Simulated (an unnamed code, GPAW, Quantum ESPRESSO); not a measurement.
# TiSe2: valence-band photoemission, part 3 of 9

What would valence photoemission of TiSe2 look like, and what sets its shape?

What experiments report for this system:
- Band energy, binding energy of Se 4p-derived band (peak C) at M point, relative to Fermi level: 2 eV (momentum-resolved photoelectron spectroscopy; single crystal grown by chemical vapor transport, cleaved before measurement; 300 K; rounded band position read from photoemission map; kz only approximately at M, based on an assumed inner potential). “Momentum-resolved resonant photoelectron spectroscopic study for 1T-TiSe2: Observation of negative q in the Fano resonance due to inter-atomic interaction in the valence band”, 2024, arxiv:2402.04664.

unnamed code, Quantum ESPRESSO 7.5 and GPAW 26.7.0; DFT, PBE, plane-wave PAW, default files, scalar-relativistic (the session's first sound run).

So far. Step 2 (Self-consistent run, DOS and bands): At the Fermi level the DOS is 0.79 states/eV a cell, and on the broadened curves Ti 3d holds 63 % of the total there. Step 3 (With spin–orbit coupling): Of the bands kept, 6 cross the Fermi level on this path (spinor bands, one electron each).

## 5. With PBEsol

This step: DFT, PBEsol, plane-wave PAW, default files, scalar-relativistic (unnamed code).

The run is repeated with PBEsol on the same cell, to see how much the levels hang on the functional.

Input file input.yaml:

```yaml
crystal:
  lattice:
    - [3.536, 0.0, 0.0]
    - [-1.768, 3.0622658278, 0.0]
    - [0.0, 0.0, 6.004]
  atoms:
    - { symbol: Se, position: [0.6666666667, 0.3333333333, 0.7448] }
    - { symbol: Se, position: [0.3333333333, 0.6666666667, 0.2552] }
    - { symbol: Ti, position: [0.0, 0.0, 0.0] }
kpoints:
  mp_grid: { grid: [12, 12, 6] }
  band_path:
    path:
      - [[0.0, 0.0, 0.0], [0.5, 0.0, 0.0], [0.333333, 0.333333, 0.0], [0.0, 0.0, 0.0], [0.0, 0.0, 0.5], [0.5, 0.0, 0.5], [0.333333, 0.333333, 0.5], [0.0, 0.0, 0.5]]
      - [[0.5, 0.0, 0.5], [0.5, 0.0, 0.0]]
      - [[0.333333, 0.333333, 0.5], [0.333333, 0.333333, 0.0]]
    npoints: 10
scf:
  occupations: { method: fermi_dirac, width: 0.02 }
  n_extra_bands: 10
hamiltonian:
  xc: pbesol
  pseudopotentials: { kind: paw }
output:
  forces: true
  stress: true
  dos:
    projected: true
    de: 0.05
    e_range: [-30, 12]
    nscf_kmesh: { grid: [18, 18, 8] }
  fatbands: true
```

Run with:

```sh
> dft run input.yaml --threads 4 --pin off --max-ram 8192MiB --backend cpu --events-out ev --progress --plain --runs-dir out
```

Numbers of over 12 decimals in the logs are rounded to 6 here.

The log of the run:

```text
[...]
Crystal: 3 atoms, lattice volume = 65.012 Å³
Basis set: ecut = 420 eV, 1287 PW (Γ), exchange–correlation on 48×48×90 points (8 copies of the dense FFT grid, shifted against one another)
Bands: 32, of which v1, the nominal top of the filled ones, is band 22 counted from 1 (21 counted from 0)
Symmetry: 12 space group operations
[...]
k-points: 100 of 864
[...]
SCF iter   1: F=—  HF=-13325.728250 eV  |F-HF|=—  |Δ(HF+E_count)|=         —  Δρ=5.17e-3  dr2=2.33e-2  ethr=1.77e-3  ⟨swp⟩=5.9  Hψ=13151  notcnv=0  defer=7
[...]
SCF iter   6: F=-13325.724858 eV  HF=-13325.724858 eV  |F-HF|=7.09e-11  |Δ(HF+E_count)|=   3.80e-7  Δρ=1.00e-5  dr2=3.17e-8  ethr=2.27e-10  ⟨swp⟩=7.0  Hψ=16513  notcnv=0
SCF 1 converged in 6 iterations: F = -13325.724858 eV  dr2 = 3.17e-8
[...]
SCF converged after 6 iterations
Free energy (F): -13325.724858 eV
[...]
Internal energy: -13325.724012 eV  (E = F + TS)
E sigma→0 (E₀):  -13325.724435 eV
Entropy (-TS):   -0.000846 eV (-0.282 meV/atom)
Fermi energy:    9.520688 eV
[...]
--- Forces (eV/Å), atoms counted from 1 ---
  atom   1  Se     0.00000000     0.00000000     0.10574276
  atom   2  Se    -0.00000000    -0.00000000    -0.10574276
  atom   3  Ti     0.00000000     0.00000000     0.00000000
  max |Σ_I F_I| component: 4.63e-18 eV/Å
--- Stress (GPa, compression-positive) ---
       -2.697845      -0.000000      -0.000000
       -0.000000      -2.697845      -0.000000
       -0.000000      -0.000000      -1.448574
  P = ⅓ Tr σ = -2.2814 GPa (-22.814 kbar)
--- Band table (eV; the first three rows and the last of 100) ---
  k-point 0: bands = [... 18 lower, 7.2274, 9.7330, 9.9781, 9.9781, 10.0250, 10.0250, 10.1532, 12.8737, ... 6 higher]
  k-point 1: bands = [... 18 lower, 7.2409, 8.9355, 9.9565, 9.9565, 9.9851, 9.9851, 10.5033, 12.9571, ... 6 higher]
  k-point 2: bands = [... 18 lower, 7.2687, 7.7454, 9.8550, 9.8550, 9.9688, 9.9688, 10.6909, 13.1217, ... 6 higher]
  k-point 99: bands = [... 18 lower, 5.7140, 6.3864, 7.4668, 7.4668, 10.6203, 10.7778, 10.7778, 12.9628, ... 6 higher]
```

Elapsed: 7.7 s, on 4 threads of Arm Neoverse V2, shared host; peak memory 0.53 GiB; 30 s of CPU time.

This step gave:

```yaml
free_energy: -13325.7249 eV
energy_at_zero_smearing: -13325.7244 eV
smearing_term_ts: 8.46e-4 eV
fermi_energy: 9.521 eV
pressure: -2.281 GPa
share_of_occupied_states_in_no_projected_shell: 0.0091 of the occupied states in the window
dos_at_the_fermi_level: 0.836 states/eV/cell
```

The electronic bands at the labelled points (eV, zero at the Fermi level; # counts the bands kept):

| point | #3 | #4 | #5 | #6 | #7 | #8 | #9 | #10 |
| --- | --- | --- | --- | --- | --- | --- | --- | --- |
| Γ | -2.31 | 0.20 | 0.44 | 0.44 | 0.49 | 0.49 | 0.62 | 3.34 |
| halfway | -2.81 | -2.19 | -0.99 | -0.75 | 0.29 | 1.35 | 1.38 | 3.17 |
| M | -2.77 | -2.72 | -2.28 | -1.38 | 0.07 | 1.34 | 1.73 | 3.20 |
| halfway | -2.84 | -2.82 | -2.54 | -2.21 | 0.83 | 1.41 | 1.65 | 2.83 |
| K | -3.98 | -2.58 | -2.58 | -2.38 | 1.08 | 1.62 | 1.62 | 2.58 |
| halfway | -3.19 | -2.35 | -1.82 | -0.85 | 0.56 | 1.49 | 1.52 | 2.57 |
| Γ | -2.31 | 0.20 | 0.44 | 0.44 | 0.49 | 0.49 | 0.62 | 3.34 |
| halfway | -2.28 | -1.19 | 0.37 | 0.37 | 0.44 | 0.44 | 1.09 | 3.50 |
| A | -2.25 | -2.25 | 0.27 | 0.27 | 0.43 | 0.43 | 1.20 | 3.67 |
| halfway | -2.50 | -2.23 | -1.40 | -0.94 | 0.32 | 1.46 | 1.76 | 2.59 |
| L | -2.71 | -2.49 | -1.21 | -0.98 | -0.19 | 1.34 | 1.70 | 3.12 |
| halfway | -2.85 | -2.79 | -2.04 | -1.59 | 0.49 | 1.39 | 1.54 | 2.90 |
| H | -3.82 | -3.15 | -2.07 | -2.07 | 1.08 | 1.24 | 1.24 | 3.43 |
| halfway | -2.54 | -2.11 | -1.88 | -1.37 | 0.76 | 1.11 | 1.84 | 2.75 |
| A | -2.25 | -2.25 | 0.27 | 0.27 | 0.43 | 0.43 | 1.20 | 3.67 |
| jump to L | -2.71 | -2.49 | -1.21 | -0.98 | -0.19 | 1.34 | 1.70 | 3.12 |
| halfway | -2.82 | -2.40 | -1.86 | -1.17 | -0.01 | 1.34 | 1.71 | 3.38 |
| M | -2.77 | -2.72 | -2.28 | -1.38 | 0.07 | 1.34 | 1.73 | 3.20 |
| jump to H | -3.82 | -3.15 | -2.07 | -2.07 | 1.08 | 1.24 | 1.24 | 3.43 |
| halfway | -4.13 | -2.71 | -2.31 | -2.31 | 1.08 | 1.41 | 1.41 | 2.99 |
| K | -3.98 | -2.58 | -2.58 | -2.38 | 1.08 | 1.62 | 1.62 | 2.58 |

Of the projections kept (Se s, Se p, Ti s, Ti d, not projected), the largest for each band there; the rest of the weight can lie on other orbitals:

| point | #3 | #4 | #5 | #6 | #7 | #8 | #9 | #10 |
| --- | --- | --- | --- | --- | --- | --- | --- | --- |
| Γ | Ti d 0.53 | Se p 0.98 | Ti d 0.98 | Ti d 0.98 | Se p 0.99 | Se p 0.99 | Ti d 0.83 | Se p 0.53 |
| M | Se p 0.55 | Se p 0.97 | Se p 0.52 | Se p 0.98 | Ti d 0.80 | Ti d 1.00 | Ti d 0.88 | Ti d 0.54 |
| K | Se p 0.75 | Se p 0.74 | Se p 0.74 | Se p 0.97 | Ti d 0.92 | Ti d 0.78 | Ti d 0.78 | Ti d 0.67 |
| Γ | Ti d 0.53 | Se p 0.98 | Ti d 0.98 | Ti d 0.98 | Se p 0.99 | Se p 0.99 | Ti d 0.83 | Se p 0.53 |
| A | Ti d 0.55 | Ti d 0.55 | Se p 0.99 | Se p 0.99 | Ti d 0.98 | Ti d 0.98 | Ti d 0.72 | Se p 0.55 |
| L | Se p 0.62 | Se p 0.57 | Se p 0.95 | Se p 0.97 | Ti d 0.86 | Ti d 1.00 | Ti d 0.90 | Ti d 0.55 |

Side by side:

| quantity | this run | base run | difference |
| --- | --- | --- | --- |
| DOS at the Fermi level (states/eV/cell) | 0.836 | 0.7922 | 0.0438 |

Of the bands kept, 4 cross the Fermi level on this path.

## 6. Quantum ESPRESSO: self-consistent run

This step: DFT, PBE, plane waves, ultrasoft GBRV pseudopotentials, scalar-relativistic (Quantum ESPRESSO 7.5).

The main run's cell is run in Quantum ESPRESSO, with other potentials, to see which digits hang on the program.

Input file scf.in:

```
&control
  calculation = 'scf'
  prefix = 'pes'
  outdir = './tmp'
  pseudo_dir = './pp'
  tprnfor = .true.
  tstress = .true.
/
&system
  ibrav = 0
  nat = 3
  ntyp = 2
  ecutwfc = 40.0
  ecutrho = 200.0
  occupations = 'smearing'
  nbnd = 22
  smearing = 'fd'
  degauss = 0.00147
/
&electrons
  conv_thr = 3e-09
  mixing_beta = 0.5
  electron_maxstep = 120
/
ATOMIC_SPECIES
Se 78.9710 se_pbe_v1.uspp.F.UPF
Ti 47.8670 ti_pbe_v1.4.uspp.F.UPF
CELL_PARAMETERS angstrom
 3.536000000 0.000000000 0.000000000
 -1.768000000 3.062265828 0.000000000
 0.000000000 0.000000000 6.004000000
ATOMIC_POSITIONS crystal
Se 0.666666667 0.333333333 0.744800000
Se 0.333333333 0.666666667 0.255200000
Ti 0.000000000 0.000000000 0.000000000
K_POINTS automatic
12 12 6 0 0 0
```

Run with:

```sh
> OMP_NUM_THREADS=1 mpirun -n 4 pw.x -nk 4 -in scf.in > scf.out
```

The log of the run:

```text
Program PWSCF v.7.5 starts

     This program is part of the open-source Quantum ESPRESSO suite
     for quantum simulation of materials; please cite
         "P. Giannozzi et al., J. Phys.:Condens. Matter 21 395502 (2009);
         "P. Giannozzi et al., J. Phys.:Condens. Matter 29 465901 (2017);
         "P. Giannozzi et al., J. Chem. Phys. 152 154105 (2020);
          URL
     in publications or presentations arising from this work. More details at

     Parallel version (MPI & OpenMP), running on       4 processor cores
     Number of MPI processes:                 4
     Threads/MPI process:                     1

     MPI processes distributed on     1 nodes
     210475 MiB available memory on the printing compute node when the environment starts

     Current dimensions of program PWSCF are:
     Max number of different atomic species (ntypx) = 10
     Max number of k-points (npk) =  40000
     Max angular momentum in pseudopotentials (lmaxx) =  4
     Message from routine setup:
     using ibrav=0 with symmetry is DISCOURAGED, use correct ibrav instead

     K-points division:     npool     =       4
     Subspace diagonalization in iterative solution of the eigenvalue problem:
     a serial algorithm will be used

     G-vector sticks info
     --------------------
     sticks:   dense  smooth     PW     G-vecs:    dense   smooth      PW
     Sum         613     499    151                20955    15087    2587

     Using Slab Decomposition

     bravais-lattice index     =            0
     lattice parameter (alat)  =       6.6821  a.u.
     unit-cell volume          =     438.7250 (a.u.)^3
     number of atoms/cell      =            3
     number of atomic types    =            2
     number of electrons       =        24.00
     number of Kohn-Sham states=           22
     kinetic-energy cutoff     =      40.0000  Ry
     charge density cutoff     =     200.0000  Ry
     scf convergence threshold =      3.0E-09
     mixing beta               =       0.5000
     number of iterations used =            8  plain     mixing
     Exchange-correlation=  SLA  PW   PBX  PBC
                           (   1   4   3   4   0   0   0)

     celldm(1)=   6.682072  celldm(2)=   0.000000  celldm(3)=   0.000000
     celldm(4)=   0.000000  celldm(5)=   0.000000  celldm(6)=   0.000000

     crystal axes: (cart. coord. in units of alat)
               a(1) = (   1.000000   0.000000   0.000000 )
               a(2) = (  -0.500000   0.866025   0.000000 )
               a(3) = (   0.000000   0.000000   1.697964 )

     reciprocal axes: (cart. coord. in units 2 pi/alat)
               b(1) = (  1.000000  0.577350 -0.000000 )
               b(2) = (  0.000000  1.154701  0.000000 )
               b(3) = (  0.000000 -0.000000  0.588941 )

     PseudoPot. # 1 for Se read from file:
     ./pp/se_pbe_v1.uspp.F.UPF
     Pseudo is Ultrasoft + core correction, Zval =  6.0
     Generated by new atomic code, or converted to UPF format
     Using radial grid of  877 points,  6 beta functions with:
                l(1) =   0
                l(2) =   0
                l(3) =   1
                l(4) =   1
                l(5) =   2
                l(6) =   2
     Q(r) pseudized with  8 coefficients,  rinner =    1.300   1.300   1.300
                                                       1.300   1.300

     PseudoPot. # 2 for Ti read from file:
     ./pp/ti_pbe_v1.4.uspp.F.UPF
     Pseudo is Ultrasoft + core correction, Zval = 12.0
     Generated by new atomic code, or converted to UPF format
     Using radial grid of  851 points,  6 beta functions with:
                l(1) =   0
                l(2) =   0
                l(3) =   1
                l(4) =   1
                l(5) =   2
                l(6) =   2
     Q(r) pseudized with  6 coefficients,  rinner =    1.000   1.000   1.000
                                                       1.000   1.000

     atomic species   valence    mass     pseudopotential
     Se                6.00    78.97100     Se( 1.00)
     Ti               12.00    47.86700     Ti( 1.00)

     12 Sym. Ops., with inversion, found

   Cartesian axes

     site n.     atom                  positions (alat units)
         1        Se     tau(   1) = (   0.5000000   0.2886751   1.2646434  )
         2        Se     tau(   2) = (  -0.0000000   0.5773503   0.4333204  )
         3        Ti     tau(   3) = (   0.0000000   0.0000000   0.0000000  )

     number of k points=   100  Fermi-Dirac smearing, width (Ry)=  0.0015

     Number of k-points >= 100: set verbosity='high' to print them.

     Dense  grid:    20955 G-vectors     FFT dimensions: (  32,  32,  54)

     Smooth grid:    15087 G-vectors     FFT dimensions: (  27,  27,  45)

     Check: negative core charge=   -0.000002

     Initial potential from superposition of free atoms

     starting charge      22.9998, renormalised to      24.0000

     negative rho (up, down):  1.799E-03 0.000E+00
     Starting wfcs are   18 randomized atomic wfcs +    4 random wfcs

     Self-consistent Calculation

     iteration #  1     ecut=    40.00 Ry     beta= 0.50
     Davidson diagonalization with overlap
     ethr =  1.00E-02,  avg # of iterations =  4.7

     negative rho (up, down):  1.586E-03 0.000E+00

     total energy              =    -206.59420317 Ry
     estimated scf accuracy    <       0.28841104 Ry

     iteration #  2     ecut=    40.00 Ry     beta= 0.50
     Davidson diagonalization with overlap
     ethr =  1.20E-03,  avg # of iterations =  2.4

     negative rho (up, down):  1.664E-03 0.000E+00

     total energy              =    -206.58191967 Ry
     estimated scf accuracy    <       0.74010316 Ry

     iteration #  3     ecut=    40.00 Ry     beta= 0.50
     Davidson diagonalization with overlap
     ethr =  1.20E-03,  avg # of iterations =  1.9

     negative rho (up, down):  1.531E-03 0.000E+00

     total energy              =    -206.68653541 Ry
     estimated scf accuracy    <       0.10628104 Ry

     iteration #  4     ecut=    40.00 Ry     beta= 0.50
     Davidson diagonalization with overlap
     ethr =  4.43E-04,  avg # of iterations =  1.0

     negative rho (up, down):  1.459E-03 0.000E+00

     total energy              =    -206.69979935 Ry
     estimated scf accuracy    <       0.00762284 Ry

     iteration #  5     ecut=    40.00 Ry     beta= 0.50
     Davidson diagonalization with overlap
     ethr =  3.18E-05,  avg # of iterations =  2.9

     negative rho (up, down):  1.439E-03 0.000E+00

     total energy              =    -206.70075441 Ry
     estimated scf accuracy    <       0.00291048 Ry

     iteration #  6     ecut=    40.00 Ry     beta= 0.50
     Davidson diagonalization with overlap
     ethr =  1.21E-05,  avg # of iterations =  1.9

     negative rho (up, down):  1.436E-03 0.000E+00

     total energy              =    -206.70125995 Ry
     estimated scf accuracy    <       0.00088706 Ry

     iteration #  7     ecut=    40.00 Ry     beta= 0.50
     Davidson diagonalization with overlap
     ethr =  3.70E-06,  avg # of iterations =  2.4

     negative rho (up, down):  1.436E-03 0.000E+00

     total energy              =    -206.70136090 Ry
     estimated scf accuracy    <       0.00000277 Ry

     iteration #  8     ecut=    40.00 Ry     beta= 0.50
     Davidson diagonalization with overlap
     ethr =  1.15E-08,  avg # of iterations =  8.4

     negative rho (up, down):  1.436E-03 0.000E+00

     total energy              =    -206.70138060 Ry
     estimated scf accuracy    <       0.00000363 Ry

     iteration #  9     ecut=    40.00 Ry     beta= 0.50
     Davidson diagonalization with overlap
     ethr =  1.15E-08,  avg # of iterations =  1.0

     negative rho (up, down):  1.436E-03 0.000E+00

     total energy              =    -206.70137980 Ry
     estimated scf accuracy    <       0.00000425 Ry

     iteration # 10     ecut=    40.00 Ry     beta= 0.50
     Davidson diagonalization with overlap
     ethr =  1.15E-08,  avg # of iterations =  1.0

     negative rho (up, down):  1.436E-03 0.000E+00

     End of self-consistent calculation

     Number of k-points >= 100: set verbosity='high' to print the bands.

     the Fermi energy is     7.9053 ev

!    total energy              =    -206.70138021 Ry
     estimated scf accuracy    <          1.3E-09 Ry
     smearing contrib. (-TS)   =      -0.00005942 Ry
     internal energy E=F+TS    =    -206.70132079 Ry

     The total energy is F=E-TS. E is the sum of the following terms:
     one-electron contribution =     -77.95265049 Ry
     hartree contribution      =      47.25338089 Ry
     xc contribution           =     -77.48132158 Ry
     ewald contribution        =     -98.52072962 Ry

     convergence has been achieved in  10 iterations

     negative rho (up, down):  1.436E-03 0.000E+00

     Forces acting on atoms (cartesian axes, Ry/au):

     atom    1 type  1   force =    -0.00000000   -0.00000000   -0.00263513
     atom    2 type  1   force =     0.00000000    0.00000000    0.00263513
     atom    3 type  2   force =    -0.00000000    0.00000000    0.00000000

     Total force =     0.003727     Total SCF correction =     0.000059

     Computing stress (Cartesian axis) and pressure

     negative rho (up, down):  1.436E-03 0.000E+00
          total   stress  (Ry/bohr**3)                   (kbar)     P=       14.78
   0.00007679   0.00000000   0.00000000           11.30        0.00        0.00
   0.00000000   0.00007679   0.00000000            0.00       11.30        0.00
   0.00000000   0.00000000   0.00014781            0.00        0.00       21.74

     XML data file, charge density, pseudopotentials, collected wavefunctions

     Called by init_run:

     Called by electrons:

     Called by c_bands:

     Called by *egterg:

     Called by h_psi:

     General routines

     Parallel routines

=------------------------------------------------------------------------------=
   JOB DONE.
=------------------------------------------------------------------------------=
```

This step gave:

* free energy: -2812.3155 eV
* Fermi energy: 7.905 eV
* pressure: 1.478 GPa

The run ends at a pressure of 1.48 GPa, with forces up to 0.068 eV/Å.

[end of part 3 of 9]

[Logs are printed without paths, hosts, clocks, repeated set-up lines and the standing remarks that a program may print on its own settings, such as how far it seeks lower states.]

[Hosts, paths, dates, database ids (printed as entryN), source tags and the programs' standing remarks are cut or masked in the printed files.]

[Maps of the electrostatic potential energy from the unnamed code leave out the sawtooth potential of an applied field or a dipole correction, so their vacuum need not be flat; work functions include it.]

[Peak lists hold at most the 14 tallest peaks of each spectrum; further lines can be left out.]
